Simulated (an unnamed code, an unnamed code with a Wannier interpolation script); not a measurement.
## P2Ru (Pnnm): what limits a Wannier interpolation of GW

How do the Wannier model and the GW settings move the interpolated bands of P2Ru (Pnnm)?

Method: maximally localised Wannier functions, LDA, plane waves, PAW, in the unnamed code.

This is a report of a sequence of runs, with most program output left out.

**1. The starting structure**

Symmetry: Pnnm, No. 58, orthorhombic system. Conventional cell: a = 5.117 Å, b = 5.891 Å, c = 2.871 Å, α = 90.00°, β = 90.00°, γ = 90.00°. Nearest to P lie 1 P at 2.23 Å and 3 Ru at 2.35 to 2.37 Å. Nearest to Ru lie 6 P at 2.35 to 2.37 Å. Farther neighbours are not listed.

The cell and positions come from the Crystallography Open Database and are kept as given unless a step says otherwise. The default PAW set here is soft_2. Its files were made with PBE.

**2. Wannier model on 8×8×12**

Localised functions give a small Hamiltonian that interpolates between mesh points at no cost.

input.yaml reads:

```yaml
crystal:
  lattice:
    - [5.1169, 0.0, 0.0]
    - [0.0, 5.8915, 0.0]
    - [0.0, 0.0, 2.8709]
  atoms:
    - { symbol: P, position: [0.1617, 0.3727, 0.0] }
    - { symbol: P, position: [0.8383, 0.6273, 0.0] }
    - { symbol: P, position: [0.6617, 0.1273, 0.5] }
    - { symbol: P, position: [0.3383, 0.8727, 0.5] }
    - { symbol: Ru, position: [0.0, 0.0, 0.0] }
    - { symbol: Ru, position: [0.5, 0.5, 0.5] }
kpoints:
  mp_grid: { grid: [4, 4, 6] }
hamiltonian:
  xc: lda
scf:
  occupations: { method: fixed }
  n_extra_bands: 46
output:
  wannier:
    kmesh: [8, 8, 12]
    projections: [{ species: P, l: p, shell: 3 }, { species: Ru, l: d, shell: 4 }]
    minimise: true
    write_hr: true
    seedname: w
    conv_tol: 1.0e-07
    max_iter: 4000
    disentanglement:
      window: [6.7, 21.63]
      frozen_window: [6.7, 17.12]
      conv_tol: 1.0e-08
```

Launch:

```sh
> dft run input.yaml --threads 12 --pin off --max-ram 22118MiB --backend cpu --events-out ev --progress --plain --runs-dir out
```

The job ended after 37 s (12 threads of Arm Neoverse N1, shared host; peak memory 2.1 GiB; 5 min of CPU time).

Numbers from this step:

* gauge-invariant spread: 48.20 Å²
* diagonal spread: 0.05109 Å²
* off-diagonal spread: 4.514 Å²
* total spread: 52.77 Å²
* least projectability: 0.2560
* localisation steps: 16
* disentanglement steps: 88
* r.m.s. interpolation error: 6.95e-4 eV
* r.m.s. error near the gap: 8.39e-4 eV

Near the gap the model misses directly solved bands by 0.8 meV r.m.s. and by 6 meV at most in the window tested. This tests the starting bands, not the corrections carried with them.

**3. Wannier model on 4×4×6**

input.yaml, as its differences from that of step 2:

```diff
@@ -21,3 +21,3 @@
   wannier:
-    kmesh: [8, 8, 12]
+    kmesh: [4, 4, 6]
     projections: [{ species: P, l: p, shell: 3 }, { species: Ru, l: d, shell: 4 }]
```

The job ended after 8.6 s (12 threads; peak memory 0.72 GiB).

Numbers from this step:

```yaml
gauge_invariant_spread: 42.89 Å²
diagonal_spread: 0.04768 Å²
off_diagonal_spread: 4.734 Å²
total_spread: 47.68 Å²
least_projectability: 0.2598
localisation_steps: 13
disentanglement_steps: 29
r_m_s_interpolation_error: 0.01243 eV
r_m_s_error_near_the_gap: 0.01405 eV
```

Near the gap the model misses directly solved bands by 14.1 meV r.m.s. and by 109 meV at most in the window tested. This tests the starting bands, not the corrections carried with them.

Frozen up to 3.45 eV; above it the model need not follow the bands. Electronic bands along the path, in eV, zero at the valence-band top; v1 is the highest filled band, c1 the lowest empty one:

| point | v4 | v3 | v2 | v1 | c1 | c2 | c3 | c4 |
| --- | --- | --- | --- | --- | --- | --- | --- | --- |
| Γ | -1.22 | -0.84 | -0.54 | -0.28 | 1.56 | 3.07 | 3.45 | 3.96 |
| halfway | -1.01 | -0.87 | -0.60 | -0.36 | 2.28 | 3.11 | 3.61 | 4.32 |
| X | -1.05 | -1.05 | -0.53 | -0.53 | 3.81 | 3.81 | 3.86 | 3.86 |
| halfway | -1.04 | -1.04 | -0.47 | -0.47 | 3.23 | 3.23 | 3.95 | 3.95 |
| S | -0.50 | -0.50 | -0.41 | -0.41 | 2.62 | 2.62 | 4.10 | 4.10 |
| halfway | -0.99 | -0.99 | -0.50 | -0.50 | 2.92 | 2.92 | 3.19 | 3.19 |
| Y | -0.63 | -0.63 | -0.62 | -0.62 | 2.76 | 2.76 | 3.06 | 3.06 |
| halfway | -1.14 | -0.83 | -0.60 | -0.46 | 2.00 | 3.10 | 3.23 | 3.57 |
| Γ | -1.22 | -0.84 | -0.54 | -0.28 | 1.56 | 3.07 | 3.45 | 3.96 |
| halfway | -1.38 | -1.32 | -1.06 | -0.91 | 0.47 | 0.79 | 3.11 | 3.12 |
| Z | -1.09 | -1.09 | -0.91 | -0.91 | 1.15 | 1.15 | 3.02 | 3.02 |
| halfway | -1.66 | -1.66 | -1.11 | -1.11 | 1.68 | 1.68 | 3.05 | 3.05 |
| U | -2.08 | -2.08 | -1.25 | -1.25 | 2.04 | 2.04 | 3.31 | 3.31 |
| halfway | -1.59 | -1.59 | -0.73 | -0.73 | 1.83 | 1.83 | 2.93 | 2.93 |
| R | -1.54 | -1.54 | -0.29 | -0.29 | 1.54 | 1.54 | 2.70 | 2.70 |
| halfway | -1.57 | -1.57 | -0.53 | -0.53 | 1.42 | 1.42 | 2.65 | 2.65 |
| T | -1.96 | -1.96 | 0.00 | 0.00 | 1.33 | 1.33 | 1.92 | 1.92 |
| halfway | -1.36 | -1.36 | -1.05 | -1.05 | 1.26 | 1.26 | 2.62 | 2.62 |
| Z | -1.09 | -1.09 | -0.91 | -0.91 | 1.15 | 1.15 | 3.02 | 3.02 |
| jump to X | -1.05 | -1.05 | -0.53 | -0.53 | 3.81 | 3.81 | 3.86 | 3.86 |
| halfway | -1.56 | -1.56 | -1.25 | -1.25 | 1.86 | 1.86 | 2.79 | 2.79 |
| U | -2.08 | -2.08 | -1.25 | -1.25 | 2.04 | 2.04 | 3.31 | 3.31 |
| jump to Y | -0.63 | -0.63 | -0.62 | -0.62 | 2.76 | 2.76 | 3.06 | 3.06 |
| halfway | -1.52 | -1.52 | -0.26 | -0.26 | 1.10 | 1.10 | 3.32 | 3.32 |
| T | -1.96 | -1.96 | 0.00 | 0.00 | 1.33 | 1.33 | 1.92 | 1.92 |
| jump to S | -0.50 | -0.50 | -0.41 | -0.41 | 2.62 | 2.62 | 4.10 | 4.10 |

The same for Kohn-Sham, solved directly:

| point | v4 | v3 | v2 | v1 | c1 | c2 | c3 | c4 |
| --- | --- | --- | --- | --- | --- | --- | --- | --- |
| Γ | -1.22 | -0.84 | -0.54 | -0.28 | 1.56 | 3.07 | 3.45 | 3.95 |
| X | -1.05 | -1.05 | -0.53 | -0.53 | 3.81 | 3.81 | 3.86 | 3.86 |
| S | -0.50 | -0.50 | -0.41 | -0.41 | 2.62 | 2.62 | 4.10 | 4.10 |
| Y | -0.63 | -0.63 | -0.62 | -0.62 | 2.76 | 2.76 | 3.06 | 3.06 |
| Γ | -1.22 | -0.84 | -0.54 | -0.28 | 1.56 | 3.07 | 3.45 | 3.95 |
| Z | -1.09 | -1.09 | -0.91 | -0.91 | 1.15 | 1.15 | 3.02 | 3.02 |
| U | -2.08 | -2.08 | -1.25 | -1.25 | 2.04 | 2.04 | 3.31 | 3.31 |
| R | -1.54 | -1.54 | -0.29 | -0.29 | 1.54 | 1.54 | 2.70 | 2.70 |
| T | -1.96 | -1.96 | 0.00 | 0.00 | 1.33 | 1.33 | 1.92 | 1.92 |
| Z | -1.09 | -1.09 | -0.91 | -0.91 | 1.15 | 1.15 | 3.02 | 3.02 |
| X | -1.05 | -1.05 | -0.53 | -0.53 | 3.81 | 3.81 | 3.86 | 3.86 |
| U | -2.08 | -2.08 | -1.25 | -1.25 | 2.04 | 2.04 | 3.31 | 3.31 |
| Y | -0.63 | -0.63 | -0.62 | -0.62 | 2.76 | 2.76 | 3.06 | 3.06 |
| T | -1.96 | -1.96 | 0.00 | 0.00 | 1.33 | 1.33 | 1.92 | 1.92 |

**4. A faulty Wannier input**

input.yaml, as its differences from that of step 3:

```diff
@@ -29,4 +29,4 @@
     disentanglement:
-      window: [6.7, 21.63]
-      frozen_window: [6.7, 17.12]
+      window: [6.7, 14.12]
+      frozen_window: [6.7, 13.92]
       conv_tol: 1.0e-08
```

Wall time 7.3 s (12 threads); peak memory 0.72 GiB.

The self-consistent loop converged; the step after it was not made. The program's words: output.wannier: at mesh point 0 (counted from 0) output.wannier.disentanglement.window holds 14 states for 22 functions, beside 0 of inner shells that are left out. Raise the window's top, and output.wannier.disentanglement.top_band where it is typed. No Wannier file is written

The fault put into this input: an outer window with too few states.

**5. G0W0: 4×4×6 mesh, 361 empty bands, screening to 150 eV**

Now the one-shot GW correction: screening in the RPA, then the self-energy of the levels asked for.

This step: G0W0 on LDA, plane waves, PAW.

input.yaml, the sections that differ from step 4:

```yaml
scf:
  occupations: { method: fixed }
gw:
  n_empty_bands: 361
  ecut_chi: 150.0
  qp_bands: [v14, c6]
  screening: { model: contour_deformation }
# crystal, kpoints, hamiltonian: as in step 4
# output: removed
```

It took 23 min on 12 threads; peak memory 3.2 GiB; 4.2 h of CPU time.

The G0W0 gap on the mesh is 0.880 eV.

**6. G0W0: 2×2×3 mesh, 361 empty bands, screening to 150 eV**

input.yaml, as its differences from that of step 5:

```diff
@@ -13,3 +13,3 @@
 kpoints:
-  mp_grid: { grid: [4, 4, 6] }
+  mp_grid: { grid: [2, 2, 3] }
 hamiltonian:
```

Wall time 56 s (12 threads); peak memory 2 GiB; 9.8 min of CPU time.

The G0W0 gap on the mesh is 1.156 eV.

**7. G0W0: 4×4×6 mesh, 167 empty bands, screening to 90 eV, plasmon pole**

input.yaml, the sections that differ from step 6:

```yaml
kpoints:
  mp_grid: { grid: [4, 4, 6] }
gw:
  n_empty_bands: 167
  ecut_chi: 90
  qp_bands: [v14, c6]
  screening: { model: godby_needs }
# crystal, hamiltonian, scf: as in step 6
```

The job ended after 6.3 min (12 threads; peak memory 1.3 GiB; 67 min of CPU time).

The G0W0 gap on the mesh is 0.836 eV.

**8. Interpolated results**

Times are wall times on 12 threads of Arm Neoverse N1, shared host, good to a factor of about two.

| GW mesh | empty bands | cutoff (eV) | frequency | gap on mesh (eV) | gap over zone (eV) | direct gap (eV) | valence width (eV) | GW time |
| --- | --- | --- | --- | --- | --- | --- | --- | --- |
| 4×4×6 | 361 | 150 | contour deformation | 0.880 | 0.842 | 1.228 | 6.891 | 23 min |
| 2×2×3 | 361 | 150 | contour deformation | 1.156 | 0.871 | 1.219 | 6.971 | 56 s |
| 4×4×6 | 167 | 90 | plasmon pole | 0.836 | 0.802 | 1.229 | 7.194 | 6.3 min |

**9. Results**

| Property | Result |
| --- | --- |
| 4×4×6 mesh, 361 empty bands, screening to 150 eV | 0.84 eV |
| 2×2×3 mesh, 361 empty bands, screening to 150 eV | 0.87 eV |
| 4×4×6 mesh, 167 empty bands, screening to 90 eV, plasmon pole | 0.80 eV |

In words: The largest change, −0.04 eV in the gap over the zone, comes with 4×4×6 mesh, 167 empty bands, screening to 90 eV, plasmon pole. The first run is a reference, not a converged one, and where a row moves several settings no single cause can be named. Rows on another GW mesh add that mesh's corrections to the bands of the one model. Coarser Wannier mesh (4×4×6): the miss near the gap goes from under 1 (the model on 8×8×12) to 14 meV and the total spread from 52.8 to 47.7 Å². With 2×2×3 mesh, 361 empty bands, screening to 150 eV the gap over the zone moves by +0.03 eV and that on the mesh by +0.28 eV. With 4×4×6 mesh, 167 empty bands, screening to 90 eV, plasmon pole the gap over the zone moves by −0.04 eV and that on the mesh by −0.04 eV. Gaps over the zone and on the mesh differ where an edge lies off the mesh, or where a GW run starts from another density: the starting gap over the zone is 0.441 eV, on the GW meshes it is 0.542 eV and 0.924 eV. The 4×4×6 mesh is coarse for this cell (its supercell is 17 Å along the shortest edge). The RPA ε∞ on it, from the LDA start, is 17.23, 21.32 and 22.17; such meshes misread the long-range screening, most where the gap is narrow. The runs have no spin polarisation. For a closed low-spin shell that is the natural state; where a d or f shell is open it is a constraint, and the gap is then not the crystal's own. With d states at the gap, one-shot GW leans hard on its start. The many-body steps are scalar-relativistic: spin-orbit coupling is not in them.

[Paths, hosts, dates, memory and timing lines, banners, echoed tables and standing remarks are left out of the program output.]

[Logs are printed without paths, hosts, clocks, repeated set-up lines and the standing remarks that a program may print on its own settings, such as how far it seeks lower states.]

[Runs of the session that timed out or met a known fault of the program may be left out.]

[Hosts, paths, dates, database ids (printed as entryN), source tags and the programs' standing remarks are cut or masked in the printed files.]
